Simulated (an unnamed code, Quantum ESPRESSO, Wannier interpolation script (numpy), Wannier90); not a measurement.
# FePt in the unnamed code and in Quantum ESPRESSO with Wannier90, part 2 of 2

Aim: run one cell of FePt through two programs and see how far the Hall conductivities agree.

unnamed code, and Quantum ESPRESSO with Wannier90; PBEsol, plane waves, spinors with spin–orbit coupling; Wannier interpolation.

So far. Step 4 (Interpolation on dense meshes): On the meshes from coarse to fine the spin Hall component z:xy at 300 K reads 371, 369 and 365 (hbar/e) S/cm. The last step changes it by about 1 %, so at the Fermi energy the sum has settled for this model. Step 5 (Self-consistent run, Quantum ESPRESSO): The run ends ferromagnetic, in the typed pattern.

### Step 8. Wannier90

Level of this step: PBEsol plane-wave DFT on spinors with spin-orbit coupling, PseudoDojo norm-conserving fully relativistic potentials; Wannier functions (Wannier90).

Wannier90 first disentangles the subspace, then fixes the gauge.

File w.win:

```
num_wann = 36
num_bands = 74
exclude_bands = 1-16
dis_win_max = 65.2
dis_froz_max = 23.5
dis_num_iter = 200
dis_conv_tol = 1e-7
dis_mix_ratio = 0.8
num_iter = 200
conv_tol = 1e-6
conv_window = 4
num_print_cycles = 50
guiding_centres = true
spinors = true
spn_formatted = true
write_u_matrices = true
begin projections
f=0.000000,0.000000,0.000000:s;p;d
f=0.500000,0.500000,0.500000:s;p;d
end projections
begin unit_cell_cart
ang
 2.72350000 0.00000000 0.00000000
 0.00000000 2.72350000 0.00000000
 0.00000000 0.00000000 3.72000000
end unit_cell_cart
begin atoms_frac
Fe 0.00000000 0.00000000 0.00000000
Pt 0.50000000 0.50000000 0.50000000
end atoms_frac
mp_grid = 5 5 4
begin kpoints
 0.0000000000 0.0000000000 0.0000000000
 0.0000000000 0.0000000000 0.2500000000
 0.0000000000 0.0000000000 0.5000000000
 ... (the rest of the uniform mesh)
end kpoints
```

Started as:

```console
$ OMP_NUM_THREADS=1 mpirun -n 4 wannier90.x w > wannier90.out
```

The program printed:

```text
[excerpt: banners, tables of k-points and intermediate centres left out]
                                    SYSTEM
                                    ------
                              Lattice Vectors (Ang)
                    a_1     2.723500   0.000000   0.000000
                    a_2     0.000000   2.723500   0.000000
                    a_3     0.000000   0.000000   3.720000
                   Unit Cell Volume:      27.59292  (Ang^3)
                        Reciprocal-Space Vectors (Ang^-1)
                    b_1     2.307026   0.000000   0.000000
[...]
 All done: wannier90 exiting
```

Hardware: 4 MPI ranks of Arm Neoverse N1, shared host.

Read from the output:

| Item | Value |
| --- | --- |
| gauge-invariant spread | 24.07 Å² |
| diagonal spread | 0.006238 Å² |
| off-diagonal spread | 6.129 Å² |
| total spread | 30.21 Å² |

Interpolated by postw90 (geninterp) along a path through the zone, the model misses the run's bands near the Fermi energy by 17 meV r.m.s. (124 meV at most).

### Step 9. Berry-phase sums

The same sums are made on Wannier90's model.

A script takes Wannier90's subspace and gauge as they are, with no iterations of its own, and reads the exact spin matrices. Pairs of states closer than 0.02 eV are damped in the spin and orbital sums (the key broadening serves the optics alone). Meshes are rounded to multiples of the Wannier mesh, and the results are averaged over the point group, which imposes its zeros and equalities. The key l_leaves_out drops the listed p shells from the orbital operator. Vectors are given as (σ_yz, σ_zx, σ_xy). The axis is that of the majority spin, which the programs print as a positive magnetization (up less down electrons); the magnetic moment of electrons points against their spin, so papers that count along it give the other sign.

File berry.in:

```
seed = w
model = wannier90
reduce_mesh = true
fermi_energy = 20.50215
temperature = 300
threads = 4
electrons = 18
moments = -0.000 -0.000 2.995  -0.000 0.000 0.395
meshes = 35 35 28  75 75 60  110 110 88
outer_window = 10.62 65.2
frozen_window = 10.62 23.5
l_leaves_out = 2 5  # p shells of the metals
broadening = 0.1
plane = -0.5 -0.5 -0.0  1 0 0  0 1 0
plane_points = 61
node_window = 0.2
node_mesh = 14
```

Started as:

```console
$ python berry.py berry.in
```

The program printed:

```text
Wannier interpolation of Berry-phase quantities

 bands 74, functions 36, k-points 100 (5 5 4), neighbours 6
 states in the outer window: 66 to 73; frozen: 20 to 24
 subspace: Omega_I = 24.0726 A^2 [...]; least singular value of the projections 1.56e-01; [...]; share on the trial orbitals 0.9887
 total spread 30.2080 A^2
   n      centre (A)                     spread (A^2)
   1   -0.0457    0.5881   -0.0147     0.8448
   2    0.6114   -0.0367   -0.0303     0.8620
   3   -0.0111    0.0097    0.5677     0.8796
   4    0.0287   -0.0131    0.6024     0.8983
   5    0.6072    0.0218    0.0011     0.8585
   6   -0.6202   -0.0006    0.0109     0.8656
[...]
sums are averaged over 16 operations of the point group (8 with time reversal)
 Fermi level of the model for 18 electrons at 300 K: 20.5556 eV (+53 meV from the typed one)
 model ready after 28 s

 anomalous Hall conductivity at the Fermi level (S/cm)
   mesh            T = 0: yz          zx          xy    |  T: yz          zx          xy       seconds   points summed
   35   35   28          0.0         0.0      -857.0  |         0.0         0.0      -846.5      46.6     34300
   75   75   60          0.0         0.0      -844.9  |         0.0         0.0      -859.0      39.0     28800
  110  110   88          0.0         0.0      -854.1  |         0.0         0.0      -862.6     126.2     93600
 mesh 35 35 28: spin Hall z:xy x:yz y:zx     353.1     919.9     325.8; orbital    1877.0    1193.2    1272.5; Nernst   0.000   0.000  -0.745
 mesh 75 75 60: spin Hall z:xy x:yz y:zx     352.9     973.6     304.4; orbital    1869.8    1208.6    1276.2; Nernst   0.000   0.000  -0.616
 mesh 110 110 88: spin Hall z:xy x:yz y:zx     348.2     983.9     307.9; orbital    1872.3    1215.8    1277.2; Nernst   0.000   0.000  -0.786
 largest part removed by the averaging on the shifted mesh 35 35 28 (noise of model and mesh): ahc 10, shc 98, ohc 29

 at the Fermi level, T = 300 K: states below 18.000, density of states 1.352 /eV a cell
 anomalous Nernst conductivity yz zx xy (A/(m K)):     0.000     0.000    -0.786
 plasma energies xx yy zz (eV):    6.315    6.315    5.479
 spin moment of the model (muB):    0.000    0.000    3.322
 orbital moment about the atoms (muB):   0.0000   0.0000   0.1453
 spin Hall conductivity ((hbar/e) S/cm); rows current, columns field
   x         0.0        0.0        0.0
             0.0        0.0      983.9
             0.0     -307.9        0.0
   y         0.0        0.0     -983.9
             0.0        0.0        0.0
           307.9        0.0        0.0
   z         0.0      348.2        0.0
          -348.2        0.0        0.0
             0.0        0.0        0.0
 orbital (atom-centred) Hall conductivity ((hbar/e) S/cm); rows current, columns field
   x         0.0        0.0        0.0
             0.0        0.0     1215.8
             0.0    -1277.2        0.0
   y         0.0        0.0    -1215.8
             0.0        0.0        0.0
          1277.2        0.0        0.0
   z         0.0     1872.3        0.0
         -1872.3        0.0        0.0
             0.0        0.0        0.0
[...]
curvature map on 61 x 61 points: largest |Omega| x y z (A^2)       11.5        7.5       22.7

 touching points of neighbouring bands within 0.2 eV: 5 found (9 s; the search isn't exhaustive)
    k (fractional)              lower band  E-EF (eV)  Chern number
  -0.2558   0.2547   0.0622       18       0.184 line or unresolved
  -0.2570  -0.2490   0.0617       18       0.169 line or unresolved
   0.4700   0.1631  -0.0111       17       0.115 line or unresolved
  -0.4299   0.3843  -0.0001       16       0.167 line or unresolved
   0.0000   0.0000  -0.1958       19       0.165       +1

 done after 260 s
```

Elapsed: 4.3 min, on 4 threads; peak memory 0.45 GiB; 16 min of CPU time.

Counting electrons on the dense mesh moves the Fermi energy by +53 meV from the typed one; the mesh and smearing of the self-consistent run and the miss of the model all enter. All sums of the script use the moved value.

The model follows the run's bands within 1.5 eV of the Fermi energy to 17 meV r.m.s. and 124 meV at worst, inside the 50 and 400 meV that were set as limits.

On the meshes from coarse to fine the Hall conductivity along the spin axis at 300 K reads -847, -859 and -863 S/cm. The last step changes it by under 1 %, so at the Fermi energy the sum has settled for this model.

On the meshes from coarse to fine the spin Hall component z:xy at 300 K reads 353, 353 and 348 (hbar/e) S/cm. The last step changes it by about 1 %, so at the Fermi energy the sum has settled for this model.

### Step 10. The two chains compared

Potentials: norm-conserving in the unnamed code, norm-conserving in Quantum ESPRESSO (the same PseudoDojo files). Cutoffs 980 and 1047.6 eV, self-consistent meshes 8×8×6 and 8×8×6, smearing 0.05 and 0.05 eV.

| quantity | unnamed code | Quantum ESPRESSO |
| --- | --- | --- |
| Hall conductivity along the spin axis (S/cm) | -888 | -863 |
| spin Hall conductivity ((hbar/e) S/cm) | 365 | 348 |
| miss along the path near the Fermi energy, r.m.s. (eV) | 0.01789 | 0.0166 |

The runs together. Table of anomalous Hall conductivity by shift of the Fermi energy, zero at the neutral filling:

| shift of the Fermi energy (eV) | unnamed code (S/cm) | Quantum ESPRESSO (S/cm) |
| --- | --- | --- |
| -1.50 | -835 | -834 |
| -1.35 | -1208 | -1236 |
| -1.20 | -1443 | -1445 |
| -1.05 | -1453 | -1395 |
| -0.95 | -1867 | -1658 |
| -0.80 | -2096 | -2059 |
| -0.65 | -2185 | -2257 |
| -0.50 | -2034 | -2181 |
| -0.35 | -1384 | -1399 |
| -0.20 | -1134 | -1121 |
| -0.05 | -943 | -921 |
| 0.00 | -888 | -863 |
| 0.05 | -840 | -813 |
| 0.20 | -697 | -684 |
| 0.35 | -447 | -370 |
| 0.50 | 273 | 367 |
| 0.65 | -81.8 | -88.4 |
| 0.80 | -145 | -116 |
| 0.95 | 235 | 187 |
| 1.05 | 803 | 672 |
| 1.20 | 1199 | 1102 |
| 1.35 | 1085 | 1051 |
| 1.50 | 989 | 1037 |

### Step 11. A check by hand

The volume an atom is 13.80 Å³, and its cube root, d = 2.40 Å, serves as a length scale. One conductance quantum over that length gives (e²/h)/d = 3.874×10⁻⁵ S / 2.40×10⁻⁸ cm = 1614 S/cm. The computed -863 S/cm is -0.53 of that. For a sample with a resistivity of 50 μΩ cm (σ = 2×10⁴ S/cm, a value assumed for the example) the Hall angle would be -863/20000 = -4.3 %.

### Step 12. Summary of results

```
Hall conductivity along the spin axis, unnamed          : -888 S/cm
Hall conductivity along the spin axis, Quantum ESPRESSO : -863 S/cm
spin Hall conductivity, unnamed                         : 365 (hbar/e) S/cm
spin Hall conductivity, Quantum ESPRESSO                : 348 (hbar/e) S/cm
```

**Reading.** The Hall conductivities, -888 and -863, differ by 2.8 % of the larger. The spin Hall conductivities, 365 and 348, differ by 4.7 % of the larger. A shift of the Fermi energy by ±0.1 eV moves the largest component of the unnamed-code model between -1006 and -799 S/cm. Leaving out the off-diagonal position elements (the tight-binding limit) moves the Hall vector by 1.2 %. Over the scan the two curves (xy) lie furthest apart at a shift of -1.00 eV (-1815 against -1563), which is 11 % of the larger curve's peak. Both models are summed by one script on like meshes, so this tests the states and the Wannier functions, not the sum. The spin operators differ too: projected for the unnamed code, exact for Quantum ESPRESSO. postw90, at 0 K, on coarse meshes and at the typed Fermi energy (-53 meV from the one used above), gives a Hall vector of (-7, -3, -810) S/cm on 25×25×20; sums at 0 K on such meshes scatter, so these are rough checks. The self-consistent runs give net moments of 3.34 and 3.34 μB a cell. In the results only the spin Hall component with the spin along the moments is given; where spin–orbit splittings are small, it also hangs on the damping of close pairs (0.02 eV here). Only the intrinsic part is computed; wherever there are carriers, scattering adds side-jump and skew parts of either sign. The typed magnetic state was kept.

Computed beside measured (sizes):

| run | computed (S/cm) | measured | ratio |
| --- | --- | --- | --- |
| unnamed code | 888 | 1267 | 0.70 |
| Quantum ESPRESSO | 863 | 1267 | 0.68 |

**Verdict.** The last run gives 0.68 of the measured value, the right size but not more. The cited paper computes 818 S/cm itself, close to the value here, so the miss is not peculiar to this run. The measured part still holds the side jump, and samples differ; the intrinsic part is sensitive to where the functional puts states near the Fermi energy.

[Logs and program files are shortened in this print: banners, set-up blocks, solver, clock and traceback lines can be left out without a mark of their own.]

[Logs are printed without paths, hosts, clocks, repeated set-up lines and the standing remarks that a program may print on its own settings, such as how far it seeks lower states.]

[Hosts, paths, dates, database ids (printed as entryN), source tags and the programs' standing remarks are cut or masked in the printed files.]

[Where a cell is said to come from a database of computed structures, the database is the Materials Project.]

[Lattice constants of own cells that a recipe calls measured were typed without a cited source.]

[This study's Quantum ESPRESSO runs used version 7.5.]
